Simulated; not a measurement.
# C_i (6-fold void) (+1) in a 54-atom cell of C (Fd-3m), part 2 of 2

How does the lattice of C (Fd-3m) respond to C_i (6-fold void) at charge +1, and which states lie at the filling edge? The model is a cell of 54 host atoms with 1 C put in.

Plane-wave PAW DFT, PBEsol; relaxation and single points of a defect supercell at fixed charge in a uniform background.

So far. Step 2 (Relaxation, PBEsol): Among the bonds that opened: C44–C43 1.54 to 2.17 Å; C44–C45 1.54 to 2.17 Å.

**3. Single point on the relaxed structure**

Level of this step: plane-wave PAW DFT, PBEsol; single point of a charged defect supercell on the structure relaxed with PBEsol; PAW set soft_1.

This run also reports how far each state near the gap is spread, and the spin density at the nuclei.

File qp1_M1.point/input.yaml:

```yaml
crystal:
  checkpoint: "../qp1_M1.relax.run"
  host: checkpoint
total_charge: 1
basis:
  ecutwfc: 420
  xc_grid: 2
hamiltonian:
  xc: pbesol
  pseudopotentials: { kind: paw, paw: { folder: soft_1 }, xc_functional: pbe }
kpoints:
  mp_grid: { grid: [2, 2, 2], shift: [0.5, 0.5, 0.5] }
magnetization:
  spin_polarized: true
  initial_magnetization: 1
  spin_locking: { lock_magnetization: hard }
scf:
  occupations: { method: fixed }
  max_iter: 60
output:
  forces: true
  eigenvalues: true
  charged_corrections:
    epsilon: 5.87
    static_epsilon: 5.87
    defect_position: [0.708333, 0.208333, 0.208333]
  eigenstates: { localisation: true }
  populations: true
  efg: {}
checkpoint:
  read: "../qp1_M1.relax.run"
  write: "../qp1_M1.point.run"
  compress: false
  write_wavefunctions: false
  write_every: 100000
```

Run with:

```bash
dft run input.yaml --threads 4 --pin off --max-ram 15073MiB --backend cpu --events-out ev --progress --plain --runs-dir out
```

Numbers of over 12 decimals in the logs are rounded to 6 here.

The program printed:

```text
[...]
crystal.checkpoint: the structure is that of <dir>, a `relax` run, at its step 12: its result, under pbesol at a charge of 1 e; 55 atoms read, 0 with a starting moment; crystal.structure_sha256 for this input is
[...]
Crystal: 55 atoms, lattice volume = 302.948 Å³
Basis set: ecut = 420 eV, 5961 PW (Γ), exchange–correlation on 108×108×108 points (8 copies of the dense FFT grid, shifted against one another)
Bands: 165, of which v1, the nominal top of the filled ones, is band 110 counted from 1 (109 counted from 0)
Symmetry: 1 space group operations
[...]
k-points: 4 of 8 (time reversal used)
[...]
Stability of the state it starts from, as read at its close in the collinear treatment: not read negative (Ritz values of 1 − χ₀K, real part plus size of imaginary part, from 1.2 to 2.2, by its mixing steps under no symmetry); [...]
Starting moments: Σ|m| = 1 μB on 55 of 55 sites; this step starts from the density that it was given
[...]
SCF iter   1: F=—  HF=-13569.892935 eV  |F-HF|=—  |Δ(HF+E_count)|=         —  Δρ=2.74e-7 (↑2.74e-7 ↓1.71e-7)  dr2=3.33e-10  dr2_m=5.70e-11  M=1.000 μB ∫|m|=1.036 μB  β_m=0.30  ethr=1.00e-12  ⟨swp⟩=4.0  Hψ=3084  notcnv=0
[...]
SCF iter   2: F=-13569.892935 eV  HF=-13569.892935 eV  |F-HF|=1.09e-11  |Δ(HF+E_count)|=  7.28e-12  Δρ=1.52e-7 (↑1.52e-7 ↓1.32e-7)  dr2=1.49e-10  dr2_m=1.51e-11  M=1.000 μB ∫|m|=1.036 μB  ethr=1.00e-12  ⟨swp⟩=1.0  Hψ=1352  notcnv=0
SCF 1 converged in 2 iterations: F = -13569.892935 eV  dr2 = 1.49e-10
[...]
SCF converged after 2 iterations
[...]
Magnetization: 1.0000 μB (110.0000 up, 109.0000 down)
Absolute magnetization: 1.0371 μB (∫|ρ↑−ρ↓|, with the PAW one-centre terms)
[...]
Per-site moments (μB) at R_I (Å): [(0.00011653, 0.632796), (0.000774539, 0.635719), (0.000157047, 0.632621), [... 52 left out ...]
Free energy (F): -13569.892935 eV
[...]
Internal energy: -13569.892935 eV  (E = F + TS)
E sigma→0 (E₀):  -13569.892935 eV
Fermi energy:    15.048640 (↑ 15.048640, ↓ 13.458594) eV
[...]
--- Forces (eV/Å), atoms counted from 1 ---
  atom   1  C      0.00005115     0.00016099    -0.00009362
  atom   2  C      0.00058173     0.00014511     0.00046984
  atom   3  C     -0.00078683     0.00038438    -0.00006095
  [... 34 atoms left out ...]
  atom  38  C     -0.00041458    -0.00007809    -0.00013748
  atom  39  C     -0.00060778     0.00005990    -0.00023081
  atom  40  C     -0.00044058    -0.00016967     0.00080405
  [... 2 atoms left out ...]
  atom  43  C      0.00050051     0.00043570    -0.00055730
  atom  44  C     -0.00028258     0.00786261    -0.00184604
  atom  45  C      0.00188694    -0.00073848     0.00027495
  [... 9 atoms left out ...]
  atom  55  C     -0.00075767    -0.00531100    -0.00027628
  max |Σ_I F_I| component: 3.01e-6 eV/Å
--- PAW observables at the nuclei: V_zz in 10²¹ V/m², potentials from the cell's mean, atoms counted from 1 ---
  atom   1  C  V_zz =    +0.278116   η = 0.9726   by run symmetry: allowed
            electrostatic potential = -419.487295 V   contact ρ = 859.967823 e/Å³   contact ρ_s (e/Å³): all electrons +0.022426, valence +0.021426
  atom   2  C  V_zz =    +0.671252   η = 0.1792   by run symmetry: allowed
[...]
atom   3  C  V_zz =    -0.271859   η = 0.9612   by run symmetry: allowed
[...]
atom  38  C  V_zz =    -0.575112   η = 0.3885   by run symmetry: allowed
[...]
atom  39  C  V_zz =    +0.394557   η = 0.7406   by run symmetry: allowed
[...]
atom  40  C  V_zz =    +0.635479   η = 0.7263   by run symmetry: allowed
[...]
atom  43  C  V_zz =    -0.796112   η = 0.4545   by run symmetry: allowed
[...]
atom  44  C  V_zz =    +4.727712   η = 0.7599   by run symmetry: allowed
[...]
atom  45  C  V_zz =    -0.749698   η = 0.5104   by run symmetry: allowed
[...]
atom  55  C  V_zz =    +4.679133   η = 0.7668   by run symmetry: allowed
[...]
--- Charged-cell corrections in eV (Makov–Payne, q = +1.000 e, ε = 5.870) ---
[...]
E_corr1          = +0.527473  (monopole, q²α_M/2εL)
[...]
--- Band table (eV; the first three rows and the last of 8) ---
[...]
[... further k-points left out ...]
--- Löwdin populations: 55 sites ---
  site symbol       q [e]    m [muB]
     0      C      3.9790     0.0006
     1      C      3.9882     0.0016
     2      C      3.9791     0.0008
  [... 34 atoms left out ...]
    37      C      3.9590     0.0256
    38      C      3.9842     0.0030
    39      C      3.9557     0.0075
  [... 2 atoms left out ...]
    42      C      3.9605     0.0130
    43      C      3.8406     0.3693
    44      C      3.9596     0.0065
  [... 9 atoms left out ...]
    54      C      3.8422     0.3711
  spilling = 0.003504 (of n_electrons = 219.000000)
```

It took 16 s on 4 threads of Intel Xeon Platinum 8375C at 2.90GHz (Ice Lake), shared host; peak memory 1.3 GiB.

States next to the filling edge at the first k-point, on the run's own zero (eigenstates.tsv). The participation number counts the atoms that a state is spread over, of 55; bands count from 0.

| spin | band | energy (eV) | occupation | participation | largest share on | share |
| --- | --- | --- | --- | --- | --- | --- |
| down | 103 | 11.834 | 1.00 | 47.5 | C43 | 0.04 |
| down | 104 | 11.855 | 1.00 | 49.9 | C26 | 0.03 |
| down | 105 | 12.058 | 1.00 | 52.4 | C22 | 0.03 |
| down | 106 | 12.466 | 1.00 | 52.6 | C24 | 0.03 |
| down | 107 | 13.246 | 1.00 | 51.1 | C30 | 0.03 |
| down | 108 | 13.459 | 1.00 | 53.9 | C20 | 0.02 |
| down | 109 | 15.285 | 0.00 | 6.9 | C55 | 0.27 |
| down | 110 | 15.463 | 0.00 | 7.0 | C44 | 0.27 |
| down | 111 | 17.987 | 0.00 | 50.6 | C44 | 0.04 |
| down | 112 | 18.184 | 0.00 | 50.7 | C7 | 0.03 |
| down | 113 | 18.490 | 0.00 | 50.5 | C3 | 0.03 |
| up | 104 | 11.827 | 1.00 | 51.1 | C6 | 0.03 |
| up | 105 | 12.034 | 1.00 | 52.6 | C22 | 0.03 |
| up | 106 | 12.429 | 1.00 | 51.7 | C24 | 0.03 |
| up | 107 | 13.201 | 1.00 | 50.1 | C55 | 0.04 |
| up | 108 | 13.431 | 1.00 | 53.8 | C20 | 0.02 |
| up | 109 | 14.535 | 1.00 | 7.4 | C55 | 0.26 |
| up | 110 | 14.766 | 0.00 | 7.3 | C44 | 0.26 |
| up | 111 | 17.939 | 0.00 | 48.6 | C44 | 0.04 |
| up | 112 | 18.152 | 0.00 | 50.0 | C45 | 0.04 |
| up | 113 | 18.477 | 0.00 | 50.5 | C3 | 0.03 |
| up | 114 | 18.548 | 0.00 | 50.3 | C20 | 0.03 |

Valence electrons by atom (Löwdin), nearest atoms first, with the excess over far atoms of the same element, which can also hold differences between inequivalent host sites (the log counts sites from 0):

| atom | distance from the centre (Å) | electrons | excess |
| --- | --- | --- | --- |
| C55 | 0.90 | 3.842 | -0.130 |
| C43 | 1.47 | 3.961 | -0.012 |
| C45 | 1.49 | 3.960 | -0.013 |
| C40 | 1.54 | 3.956 | -0.017 |
| C38 | 1.55 | 3.959 | -0.013 |
| C39 | 1.56 | 3.984 | 0.012 |
| C44 | 2.04 | 3.841 | -0.132 |
| C2 | 2.29 | 3.988 | 0.016 |

The largest moments in the atoms' spheres: C55 0.13, C44 0.12, C38 0.02, C50 0.02, C28 0.01, C12 0.01 μB.

Contact couplings A = (2/3) μ0 ge μB gN μN ρs / (2S h), for each element's most abundant magnetic isotope:

| atom | isotope | distance from the centre (Å) | contact spin density (e/Å³) | A (MHz) |
| --- | --- | --- | --- | --- |
| C28 | 13C | 2.36 | 0.154 | 25.6 |
| C12 | 13C | 3.47 | 0.144 | 23.9 |
| C45 | 13C | 1.49 | 0.140 | 23.3 |
| C50 | 13C | 3.79 | 0.137 | 22.8 |
| C38 | 13C | 1.55 | 0.132 | 21.9 |
| C7 | 13C | 2.48 | 0.129 | 21.6 |
| C49 | 13C | 3.07 | 0.125 | 20.9 |
| C43 | 13C | 1.47 | 0.107 | 17.9 |
| C40 | 13C | 1.54 | 0.106 | 17.7 |
| C29 | 13C | 3.42 | 0.106 | 17.6 |

**4. A series in cutoff**

qp1_M1.s0/input.yaml, as its differences from qp1_M1.point/input.yaml of step 3:

```diff
@@ -5,3 +5,3 @@
 basis:
-  ecutwfc: 420
+  ecutwfc: 250
   xc_grid: 2
@@ -26,8 +26,4 @@
     defect_position: [0.708333, 0.208333, 0.208333]
-  eigenstates: { localisation: true }
-  populations: true
-  efg: {}
 checkpoint:
-  read: "../qp1_M1.relax.run"
-  write: "../qp1_M1.point.run"
+  write: "../qp1_M1.s0.run"
   compress: false
```

Single points on the same structure, on Intel Xeon Platinum 8375C at 2.90GHz (Ice Lake), shared host:

| setting | threads | energy less the last (eV) | largest force (eV/Å) | SCF cycles | time | peak memory (GiB) |
| --- | --- | --- | --- | --- | --- | --- |
| 250 | 4 | 21.3706 | 0.237 | 11 | 7.9 s | 0.81 |
| 300 | 4 | 4.8363 | 0.131 | 10 | 9.3 s | 0.97 |
| 460 | 4 | 0.0440 | 0.008 | 11 | 26 s | 1.5 |
| 600 | 4 | 0.0160 | 0.008 | 10 | 36 s | 2.0 |
| 700 | 4 | 0.0029 | 0.008 | 10 | 27 s | 2.5 |
| 800 | 4 | 0.0000 | 0.008 | 11 | 38 s | 2.9 |

From the caveats of place-levels on the PBEsol run of this state at a 2×2×2 shifted mesh, each cut to its opening words:

- charge +1 (1 μB): its alignment with the host at atomic sites is doubtful: the mean over the far sites moves by -0.0624 eV from their farther parts to their nearer, more than [...]
- charge +1 (1 μB): the far atoms show a dipole or second moment of the defect's charge, for which the correction takes or leaves out 0.111 eV: further moments aren't read, and [...]
- charge +1 (1 μB): filled levels lie above empty ones at the fixed electron count

**5. Summary of results**

| Property | Result |
| --- | --- |
| charge | +1 |
| total moment | 1.00 μB, locked in the input |
| energy gained in the first finished relaxation of this state as set up | 10.96 eV, from the start as set up |
| largest displacement from the places given at the start | 0.91 Å |
| neighbours of C55 | C 1.28, C 1.40, C 1.40, C 2.17, C 2.17, C 2.17, C 2.17, C 2.19, C 2.19 Å |
| correction by place-levels, image charge and alignment (PBEsol) | 0.68 eV |
| states at the filling edge | highest filled above lowest empty |

In words: At charge +1 the cell relaxes by 10.96 eV from its start (a figure that depends in part on that start) in its first finished relaxation; after the last one (PBEsol) atoms stand up to 0.91 Å from the places given at the start. place-levels (PBEsol) holds charge +1 at 1 μB, and puts (+1/0) at 1.16 eV above the valence top, with a gap of 4.03 eV. The energy fell by 10.957 eV from the randomly displaced start; against the sites as typed, C55 ends farthest off, by 0.91 Å, once the mean shift is taken out. C55 ends 0.90 Å from where it was put, so the defect's name tells the start alone. Against a neutral run at the same places, place-levels reads the difference in charge as narrow (0.80 Å where it is widest against the cell, wide from 1.07 Å); the carrier so read can be that of either run. Under PBEsol at a 2×2×2 shifted mesh, the highest filled level lies above the lowest empty one, over k-points or spin channels, which fixed occupations don't describe. What this leaves open: the images are only 7.5 Å apart; PBEsol makes the gap too small and tends to spread out bound carriers.

[Logs are printed without paths, hosts, clocks, repeated set-up lines and the standing remarks that a program may print on its own settings, such as how far it seeks lower states.]

[Hosts, paths, dates, database ids (printed as entryN), source tags and the programs' standing remarks are cut or masked in the printed files.]

[A defect's name tells the site on which it was built; relaxed atoms can leave that site.]

[For some hosts the program warned that the k-mesh of the response run may be too coarse for force constants and the static dielectric constant; such warnings are not shown here.]
